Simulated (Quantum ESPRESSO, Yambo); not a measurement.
# AlAs (F-43m): G0W0 with Yambo, start to end, part 2 of 3

Aim: the G0W0 gap of AlAs (F-43m) on PBE with spin-orbit coupling, step by step.

Quantum ESPRESSO 7.5 and Yambo 5.3.0; PBE and many-body steps on it, plane waves. Known limits of the many-body steps: not at the basis limit; exchange with frozen shells missing; coarse k mesh.

So far. Step 2 (Ground state): The gap is indirect, with the least direct gap 0.61 eV higher. Step 3 (Bands along the symmetry lines): The gap is 1.337 eV, as in the run before at this level.

**4. Empty states on the mesh, 4×4×4 mesh, 254 bands**

Level of this step: DFT, PBE with spin-orbit coupling, plane waves, norm-conserving pseudopotentials (Quantum ESPRESSO).

The sums over transitions need many empty states on a uniform mesh; this step solves for them.

Contents of pw.in:

```
&control
  calculation = 'nscf'
  prefix = 'x'
  outdir = 'o'
  pseudo_dir = 'pseudo'
/
&system
  ibrav = 0
  nat = 2
  ntyp = 2
  ecutwfc = 76.0
  nbnd = 254
  force_symmorphic = .true.
  noncolin = .true.
  lspinorb = .true.
/
&electrons
  conv_thr = 1e-9
  electron_maxstep = 80
  diago_full_acc = .true.
  diago_thr_init = 5e-6
/
ATOMIC_SPECIES
  Al 26.982 Al.upf
  As 74.922 As.upf
CELL_PARAMETERS angstrom
  0.0000000000 2.8304000000 2.8304000000
  2.8304000000 0.0000000000 2.8304000000
  2.8304000000 2.8304000000 -0.0000000000
ATOMIC_POSITIONS crystal
  Al 0.0000000000 0.0000000000 0.0000000000
  As 0.2500000000 0.2500000000 0.2500000000
K_POINTS automatic
  4 4 4 0 0 0
```

Launch:

```sh
OMP_NUM_THREADS=1 mpirun -n 8 pw.x -nk 4 -in pw.in > pw.out
```

What it wrote:

```text
[banner, memory and clock lines left out]
Program PWSCF v.7.5 starts

     Atomic positions and unit cell read from directory:
     o/x.save/

     Message from routine setup:
     using ibrav=0 with symmetry is DISCOURAGED, use correct ibrav instead

     bravais-lattice index     =            0
     lattice parameter (alat)  =       7.5642  a.u.
     unit-cell volume          =     306.0343 (a.u.)^3
     number of atoms/cell      =            2
     number of atomic types    =            2
     number of electrons       =        18.00
     number of Kohn-Sham states=          254
     kinetic-energy cutoff     =      76.0000  Ry
     charge density cutoff     =     304.0000  Ry
     Exchange-correlation= PBE
                           (   1   4   3   4   0   0   0)
     Non magnetic calculation with spin-orbit

     celldm(1)=   7.564177  celldm(2)=   0.000000  celldm(3)=   0.000000
     celldm(4)=   0.000000  celldm(5)=   0.000000  celldm(6)=   0.000000

     crystal axes: (cart. coord. in units of alat)
               a(1) = (   0.000000   0.707107   0.707107 )
               a(2) = (   0.707107   0.000000   0.707107 )
               a(3) = (   0.707107   0.707107  -0.000000 )

     reciprocal axes: (cart. coord. in units 2 pi/alat)
               b(1) = ( -0.707107  0.707107  0.707107 )
               b(2) = (  0.707107 -0.707107  0.707107 )
               b(3) = (  0.707107  0.707107 -0.707107 )
     Pseudo is Norm-conserving + core correction, Zval =  3.0
     Generated using ONCVPSP code by D. R. Hamann
     Using radial grid of 1876 points, 10 beta functions with:
     Pseudo is Norm-conserving + core correction, Zval = 15.0
     Generated using ONCVPSP code by D. R. Hamann
     Using radial grid of 1358 points, 10 beta functions with:
     Al                3.00    26.98200     Al( 1.00)
     As               15.00    74.92200     As( 1.00)

     24 Sym. Ops. (no inversion) found

   Cartesian axes

     site n.     atom                  positions (alat units)
         1        Al     tau(   1) = (   0.0000000   0.0000000   0.0000000  )
         2        As     tau(   2) = (   0.3535534   0.3535534   0.3535534  )

     number of k points=     8
                       cart. coord. in units 2pi/alat
        k(    1) = (   0.0000000   0.0000000   0.0000000), wk =   0.0156250
        k(    2) = (   0.1767767   0.1767767  -0.1767767), wk =   0.1250000
        k(    3) = (  -0.3535534  -0.3535534   0.3535534), wk =   0.0625000
[...]
k(    7) = (  -0.7071068   0.0000000   0.0000000), wk =   0.0468750
        k(    8) = (  -0.7071068   0.3535534   0.0000000), wk =   0.0937500

     Dense  grid:    27317 G-vectors     FFT dimensions: (  45,  45,  45)

     The potential is recalculated from file :
     o/x.save/charge-density

     Starting wfcs are   26 randomized atomic wfcs +  228 random wfcs

     Band Structure Calculation

     End of band structure calculation

          k = 0.0000 0.0000 0.0000 (  3479 PWs)   bands (ev):

   -28.3584 -28.3584 -28.3584 -28.3584 -27.6358 -27.6358 -27.6289 -27.6289
   -27.6289 -27.6289  -5.3607  -5.3607   6.3074   6.3074   6.6064   6.6064
     6.6064   6.6064   8.5549   8.5549  10.7794  10.7794  10.8121  10.8121
[...]
[... 20 further rows ...]
[...]
105.5405 105.5405 105.5437 105.5437 107.4336 107.4336

          k = 0.1768 0.1768-0.1768 (  3428 PWs)   bands (ev):

[...]
[... 20 further rows ...]
[...]
105.6757 105.6779 105.6779 105.6810 106.4944 106.4944

          k =-0.3536-0.3536 0.3536 (  3426 PWs)   bands (ev):

[...]
39.6752  39.6752  40.8360  40.8360  41.6726  41.6726  46.1633  46.1633
     [... 20 further rows ...]
   103.1050 103.1050 104.0972 104.0972 104.5022 104.5022 105.0193 105.0193
   105.0597 105.0597 105.6098 105.6098 105.6100 105.6100

          k = 0.3536 0.0000 0.0000 (  3479 PWs)   bands (ev):

     [... further k-points ...]

     highest occupied, lowest unoccupied level (ev):     6.6064    7.9437

     XML data file, pseudopotentials, collected wavefunctions
```

It took 24 s on 8 MPI ranks of Arm Neoverse V2, shared host; peak memory 1 GiB.

This step gave:

| Property | Result |
| --- | --- |
| gap | 1.337 eV |
| k of the valence top | 0, 0, 0 |
| k of the conduction bottom | 0, -0.5, -0.5 |
| least direct gap | 1.948 eV |
| k points computed | 8 |
| lowest point of the top converged band, above the valence top | 97.0023 eV |

On this mesh the gap is 1.337 eV.

**5. Conversion and set-up**

This step: Yambo 5.3.0; conversion and set-up on PBE with spin-orbit coupling, plane waves, norm-conserving pseudopotentials.

The states are converted to the many-body program's format and the q mesh is built.

Launch:

```sh
(cd o/x.save; p2y > p2y.log; mv SAVE ../..); yambo > setup.log
```

What it wrote:

```text
 Yambo, version 5.3.0

 [02] CORE Variables Setup
 =========================

  [02.01] Unit cells
  ==================

  Cell kind             :  FCC
  Atoms in the cell     :  Al  As
  number of Al atoms    :  1
  number of As atoms    :  1

  List of atomic masses
  Mass of Al    :  26.98200
  Mass of As    :  74.92200

  List of atomic coordinates    : [cc]
  Al1       :  0.000000  0.000000  0.000000  order 1
  As1       :  2.674340  2.674340  2.674340  order 2

  Alat factors          :  5.348681  5.348681  5.348681 [a.u.]
  Direct lattice volume :  306.0343 [a.u.]
  Direct lattice vectors:  A[ 1 ]  A[ 2 ]  A[ 3 ]
   A[ 1 ]:  0.000000  1.000000  1.000000  [iru]
   0.000000  5.348681  5.348681  [cc]
   A[ 2 ]:  1.000000  0.000000  1.000000  [iru]
   5.348681  0.000000  5.348681  [cc]
   A[ 3 ]:  1.000000  1.000000 -0.000000  [iru]
   5.348681  5.348681 -0.000000  [cc]

  Recip. lattice volume :  0.810531 [a.u.]
  Recip. lattice vectors:  B[ 1 ]  B[ 2 ]  B[ 3 ]
   B[ 1 ]: -0.500000  0.500000  0.500000  [iku]
  -0.587358  0.587358  0.587358  [cc]
   B[ 2 ]:  0.500000 -0.500000  0.500000  [iku]
   0.587358 -0.587358  0.587358  [cc]
   B[ 3 ]:  0.500000  0.500000 -0.500000  [iku]
   0.587358  0.587358 -0.587358  [cc]

  [02.02] Symmetries
  ==================

  Inversion symmetry    : yes
  Spatial inversion     : no
  Inversion index       :  25
  K-space Time-reversal : yes
  Magnetic symmetries   : no
  Time-reversal derived K-space symmetries:   25   48
  Group table correct   : yes
  Symmetries units      :  [cc]

   [S  1]:   1.0000      0.42730E-17  0.42730E-17  0.42730E-17   1.0000     -0.42730E-17 -0.42730E-17 -0.42730E-17   1.0000
   [S  2]:  -1.0000     -0.42730E-17  0.42730E-17 -0.42730E-17  -1.0000     -0.42730E-17  0.42730E-17  0.42730E-17   1.0000
   [S  3]:  -1.0000      0.42730E-17 -0.42730E-17 -0.42730E-17   1.0000      0.42730E-17  0.42730E-17 -0.42730E-17  -1.0000
[...]
[S  9]:  0.42730E-17   1.0000      0.42730E-17 -0.42730E-17  0.42730E-17   1.0000       1.0000     -0.42730E-17 -0.42730E-17
   [S 10]:  0.42730E-17  -1.0000     -0.42730E-17 -0.42730E-17 -0.42730E-17  -1.0000       1.0000      0.42730E-17  0.42730E-17
     [... 36 further rows ...]
   [S*47]:   1.0000      0.42730E-17 -0.42730E-17  0.42730E-17 -0.42730E-17  -1.0000     -0.42730E-17   1.0000      0.42730E-17
   [S*48]:   1.0000     -0.42730E-17  0.42730E-17  0.42730E-17  0.42730E-17   1.0000     -0.42730E-17  -1.0000     -0.42730E-17

  [02.03] Reciprocal space
  ========================

  nG shells         :  296
  nG charge         :  27317
  nG WFs            :   4210
  nC WFs            :   3479
  G-vecs. in first 29 shells:  [ Number ]
     1    9   15   27   51   59   65   89  113
    137   169   181   229   259   283   307   331   339
    387   411   459   531   537   561   609   645   701
    725   749
  ...
  Shell energy in first 29 shells:  [ mHa ]
[...]
K/Q-points units:
  rlu = crystal or reduced units; cc = cartesian coordinates; iku = interal k-units

  K [1]          [rlu]:  0.000000  0.000000  0.000000
         WF components:   3479
  K [2]          [rlu]: -0.99003E-17  0.39775E-17  0.25000
         WF components:   3428
  K [3]          [rlu]:  0.19801E-16 -0.79550E-17 -0.50000
         WF components:   3426
  K [4]          [rlu]: -0.97223E-17  0.25000      0.25000
         WF components:   3479
  K [5]          [rlu]: -0.11933E-16  0.25000     -0.50000
         WF components:   3417
  [... 2 further k-points ...]
  K [8]          [rlu]:  0.250000 -0.500000 -0.250000
         WF components:   3400

  [02.05] Energies & Occupations
  ==============================

  [X] === General ===
  [X] Electronic Temperature                        :  0.000000  0.000000 [eV K]
  [X] Bosonic    Temperature                        :  0.000000  0.000000 [eV K]
  [X] Finite Temperature mode                       : no
  [X] El. density                                   :  0.39692E+24 [cm-3]
  [X] Fermi Level                                   :  6.606433 [eV]

  [X] === Gaps and Widths ===
  [X] Conduction Band Min                           :  1.337292 [eV]
  [X] Valence Band Max                              :  0.000000 [eV]
  [X] Filled Bands                                  :  18
  [X] Empty Bands                                   :   19  254
  [X] Direct Gap                                    :  1.948443 [eV]
  [X] Direct Gap localized at k                     :  1
  [X] Indirect Gap                                  :  1.337292 [eV]
  [X] Indirect Gap between kpts                     :   1   7
  [X] Last valence band width                       :  2.913359 [eV]
  [X] 1st conduction band width                     :  2.889602 [eV]

  E @ K [1]:  [eV]
  -34.96478 -34.96478 -34.96478 -34.96478 -34.24219 -34.24219 -34.23529 -34.23529
   -34.235      -34.235      -11.967      -11.967     -0.29905     -0.29905     -0.14995E-09 -0.12349E-09
  -0.46785E-10   0.0000       1.9484       1.9484       4.1730       4.1730       4.2057       4.2057
[...]
occ @ K [1]
[...]
E @ K [2]:  [eV]
[...]
occ @ K [2]
[...]
E @ K [3]:  [eV]
[...]
occ @ K [3]
[...]
E @ K [4]:  [eV]
[...]
occ @ K [4]
[...]
E @ K [5]:  [eV]
[...]
occ @ K [5]
[...]
[... 2 further k-points ...]
  E @ K [8]:  [eV]
[...]
occ @ K [8]
[...]
0.000000  0.000000  0.000000  0.000000  0.000000  0.000000  0.000000  0.000000
   0.000000  0.000000  0.000000  0.000000  0.000000  0.000000  0.000000  0.000000

 [03] Transferred momenta grid and indexing
 ==========================================

 IBZ Q-points                                      :   8
 BZ  Q-points                                      :   64

 K/Q-points units:
 rlu = crystal or reduced units; cc = cartesian coordinates; iku = interal k-units

 Q [1]          [rlu]:  0.000000  0.000000  0.000000
 Q [2]          [rlu]:  0.81056E-17  0.81056E-17  0.25000
 Q [3]          [rlu]: -0.16211E-16 -0.16211E-16 -0.50000
[...]
Q [7]          [rlu]:  0.19445E-16 -0.50000     -0.50000
 Q [8]          [rlu]:  0.250000 -0.500000 -0.250000

  [03.01] X indexes
  =================

   [03.01.01] Sigma indexes
   ========================

 [06] Game Over & Game summary
```

[end of part 2 of 3]

[Paths, hosts, dates, memory and timing lines, banners, echoed tables and standing remarks are left out of the program output.]

[Logs are printed without paths, hosts, clocks, repeated set-up lines and the standing remarks that a program may print on its own settings, such as how far it seeks lower states.]

[Runs of the session that timed out or met a known fault of the program may be left out.]

[Hosts, paths, dates, database ids (printed as entryN), source tags and the programs' standing remarks are cut or masked in the printed files.]
